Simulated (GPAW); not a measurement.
# O K-edge XANES of KBiO3 (Pm-3m), part 2 of 2

Aim: the near-edge shape at the O K edge of KBiO3 (Pm-3m), and what the core hole does to it.

GPAW 26.7.0; X-ray absorption from dipole matrix elements to empty bands, plane-wave PAW LDA.

So far. Step 5 (Spectrum with XCH, O atom 3): Main maxima below 24 eV (height): 1.0 eV (1.27), 6.5 eV (2.69), 8.3 eV (2.53) and 18.9 eV (1.06).  Step 5 (Spectrum with XCH, O atom 3): The total-energy difference is 531.43 eV. One term is added: -8.83 eV, since the hole is spin-paired here and a spin-polarised one costs that much less in the free atom (computed apart). The photon energy is then 522.60 eV.

### 7. Spectrum with XCH, O atom 3

A smaller cell brings the holes closer; here they are 4.3 Å apart.

Changed against the first core-hole run: supercell atoms from 20 to 5; the field's mesh follows (4×4×4 to 6×6×6).

Input file xas.py:

```python
import numpy as np
from ase import Atoms
from ase.parallel import parprint, paropen
from gpaw import GPAW, PW, FermiDirac, Mixer, MixerDif, setup_paths
from gpaw.test import gen
setup_paths.insert(0, '.')
gen('O', name='fch1s', xcname='LDA', corehole=(1, 0, 1), write_xml=True)
from gpaw.mpi import world
world.barrier()

atoms = Atoms('BiKO3',
    cell=[[4.284204, 0, 0],
     [0, 4.284204, 0],
     [0, 0, 4.284204]],
    scaled_positions=[[0.5, 0.5, 0.5],
     [0, 0, 0],
     [0, 0.5, 0.5],
     [0.5, 0, 0.5],
     [0.5, 0.5, 0]],
    pbc=True)
atoms.calc = calc = GPAW(legacy_gpaw=True, mode=PW(500), xc='LDA', setups={2: 'fch1s'},
    kpts={'size': (6, 6, 6), 'gamma': True}, occupations=FermiDirac(0.1),
    charge=-1, mixer=Mixer(0.1, 5, 50), maxiter=150,
    convergence={'density': 0.0001}, txt='scf.txt')
energy = atoms.get_potential_energy() + calc.get_reference_energy()
ef = calc.get_fermi_level()
out = dict(energy=energy, fermi=ef, forces=atoms.get_forces().tolist())
parprint(f'all-electron energy {energy:.4f} eV, Fermi level {ef:.4f} eV')
ev = np.array([[calc.get_eigenvalues(k, s) for k in range(len(calc.get_ibz_k_points()))] for s in range(calc.get_number_of_spins())])
out['homo'], out['lumo'], out['counts'] = ev[ev < ef].max(), ev[ev > ef].min(), sorted(set((ev < ef).sum((0, 2)).tolist()))
out['filled'] = (ev[:, 0] < ef).sum(1).tolist()

from ase.units import Ha
from gpaw.xas import dipole_matrix_elements
nb = int(calc.get_number_of_electrons() / 2) + 50
top, nb = nb, nb + 8 + nb // 12
nscf = calc.fixed_density(kpts={'size': (7, 7, 7), 'gamma': True}, nbands=nb,
    convergence={'bands': top, 'eigenstates': 1e-5}, maxiter=60, txt='nscf.txt')
cell = atoms.cell.array
ops = [cell.T @ U.T @ np.linalg.inv(cell.T) for U in nscf.wfs.kd.symmetry.op_scc]
E = np.arange(-6, 34, 0.1)
fwhm = np.interp(E, [4, 25], [0.9, 3.5])
Y, X, zero, highest = 0, 0, 1e9, 1e9
for spin in range(nscf.get_number_of_spins()):
    wfs = nscf.wfs
    A = dipole_matrix_elements(wfs.setups[2])
    eps = np.zeros((wfs.kd.nibzkpts, nb))
    d = np.zeros((3, A.shape[1], wfs.kd.nibzkpts, nb), complex)
    for kpt in wfs.kpt_u:
        if kpt.s == spin and 2 in kpt.P_ani:
            eps[kpt.k] = kpt.eps_n * Ha
            d[:, :, kpt.k] = (kpt.weight * wfs.nspins / 2) ** 0.5 * np.inner(A, kpt.P_ani[2])
    world.sum(eps)
    world.sum(d)
    T = np.einsum('amkn,bmkn->abkn', d, d.conj()).real
    T = sum(np.einsum('ai,ijkn,bj->abkn', R, T, R) for R in ops) / len(ops)
    empty = eps > ef
    zero, highest = min(zero, eps[empty].min()), min(highest, eps[:, top - 1].min())
    lines = [(eps, T, empty)] if spin == 0 else lines + [(eps, T, empty)]
for eps, T, empty in lines:
    f = np.einsum('aakn->akn', T).reshape(3, -1)
    x = eps.ravel() - zero
    w = np.interp(x, E, fwhm) / 2.35482
    g = np.exp(-0.5 * ((E[:, None] - x) / w) ** 2) / (w * (2 * np.pi) ** 0.5)
    Y = Y + (f * empty.ravel()) @ g.T
    X = X + (f * ~empty.ravel()) @ g.T
out.update(E=E.round(2).tolist(), xas=Y.tolist(), xes=X.tolist(), zero=zero, valid=highest - zero, nk=len(eps), nb=nb)
for i in range(0, len(E), 10):
    parprint(f'{E[i]:7.2f}', *(f'{v:10.3e}' for v in Y[:, i]))
import json
with paropen('out.json', 'w') as f:
    json.dump(out, f)
```

Run with:

```
OMP_NUM_THREADS=1 mpirun -n 4 gpaw python xas.py
```

It took 30 s on 4 MPI ranks of Arm Neoverse V2, shared host; peak memory 0.27 GiB.

These settings depart from the first run's and aren't meant as converged.

Against the first run the r.m.s. difference is 53 %. A shift of -1.2 eV leaves 21 %. The highest intensity below 16 eV goes from 6.5 eV (2.69) to 5.8 eV (2.74).

```csv
E (eV),first run,this run
-2.0,0.00,0.00
-0.5,0.07,0.06
1.0,1.27,0.48
2.5,0.31,0.05
4.0,0.04,0.82
5.5,1.13,2.71
7.0,2.45,2.47
8.5,2.48,1.41
10.0,1.22,1.00
11.5,0.89,0.66
13.0,0.61,0.24
14.5,0.27,0.51
16.0,0.54,0.92
17.5,0.92,1.10
19.0,1.06,0.75
20.5,0.82,0.56
22.0,0.63,0.70
23.5,0.72,0.92
25.0,0.94,1.24
26.5,1.28,1.43
28.0,1.50,1.43
29.5,1.51,1.31
31.0,1.32,1.11
```

### 8. With and without the hole

Both curves are counted from their own zero, so only the shift of weight within the empty states shows.

```csv
E (eV),no hole,XCH
-2.0,0.00,0.00
-1.0,0.01,0.00
0.0,0.58,0.32
1.0,0.85,1.27
2.0,1.39,0.59
3.0,0.83,0.20
4.0,0.11,0.04
5.0,0.07,0.39
6.0,0.66,2.17
7.0,1.61,2.45
8.0,1.92,2.48
9.0,2.67,2.04
10.0,2.16,1.22
11.0,1.61,1.01
12.0,1.13,0.81
13.0,0.91,0.61
14.0,0.56,0.32
15.0,0.29,0.31
16.0,0.34,0.54
17.0,0.52,0.81
18.0,0.71,1.00
19.0,0.89,1.06
20.0,0.92,0.94
21.0,0.75,0.72
22.0,0.57,0.63
23.0,0.51,0.68
24.0,0.53,0.78
25.0,0.59,0.94
26.0,0.70,1.17
27.0,0.86,1.37
28.0,1.01,1.50
29.0,1.11,1.53
30.0,1.16,1.47
31.0,1.18,1.32
32.0,1.14,1.15
```

With each curve scaled to its own mean, the area from −2 to 6 eV with the hole is 3.7 against 4.0, and the centre of weight from −1 to 20 eV moves by +0.2 eV (first and strongest maxima below 20 eV: 1.9 eV (1.41), 9.2 eV (2.70) and 19.6 eV (0.93) without the hole, 1.0 eV (1.27), 6.5 eV (2.69) and 8.3 eV (2.53) with it); the shape changes all the same, by 46 % r.m.s.

### 9. Outcome

```json
{
  "absorber and edge": "O K, atom 3 of the ground-state input (counted from 1)",
  "surroundings": "2 Bi at 2.14 Å (linear, site symmetry 4/mmm)",
  "highest intensity below 16 eV": "6.5 eV above the zero, height 2.69",
  "photon energy of the zero, with the added terms": "522.6 eV (raw 531.4 eV; LDA puts this hole about 4 eV below PBE, itself good to a few eV)"
}
```

The O K edge of atom 3, with 2 Bi at 2.14 Å (linear, site symmetry 4/mmm), has its highest intensity of the first 16 eV at 6.5 eV above the zero, near 529 eV in photon energy (LDA puts this hole about 4 eV below PBE, itself good to a few eV), 2.7 times the mean level of the first 20 eV (Gaussian full width 0.9 eV up to 4 eV, rising linearly to 3.5 eV at 25 eV). With each curve scaled to its own mean, the area from −2 to 6 eV with the hole is 3.7 against 4.0, and the centre of weight from −1 to 20 eV moves by +0.2 eV (first and strongest maxima below 20 eV: 1.9 eV (1.41), 9.2 eV (2.70) and 19.6 eV (0.93) without the hole, 1.0 eV (1.27), 6.5 eV (2.69) and 8.3 eV (2.53) with it); the shape changes all the same, by 46 % r.m.s. A cell with holes 4.3 Å apart changes the curve by 53 % r.m.s. (21 % after the best shift). 1 further run of this session is left out of this account as redundant. The unit cell's mesh shows no gap over 0.35 eV. That is right for a metallic compound; for a small-gap or correlated insulator it would be the fault of the functional or of the assumed magnetic order, and the hole would be screened too well. The structure is a computed Materials Project entry and may be a hypothetical form.

[Logs are printed without paths, hosts, clocks, repeated set-up lines and the standing remarks that a program may print on its own settings, such as how far it seeks lower states.]

[Hosts, paths, dates, database ids (printed as entryN), source tags and the programs' standing remarks are cut or masked in the printed files.]

[Lists of maxima count a maximum above −3 eV only where it reaches 4 % of the highest in the window and stands out from its surroundings by 2 % of it (1.5 % where it reaches 55 %); shoulders and weaker maxima are passed over, and of the rest the first, up to two pre-edge ones and the few strongest are named.]
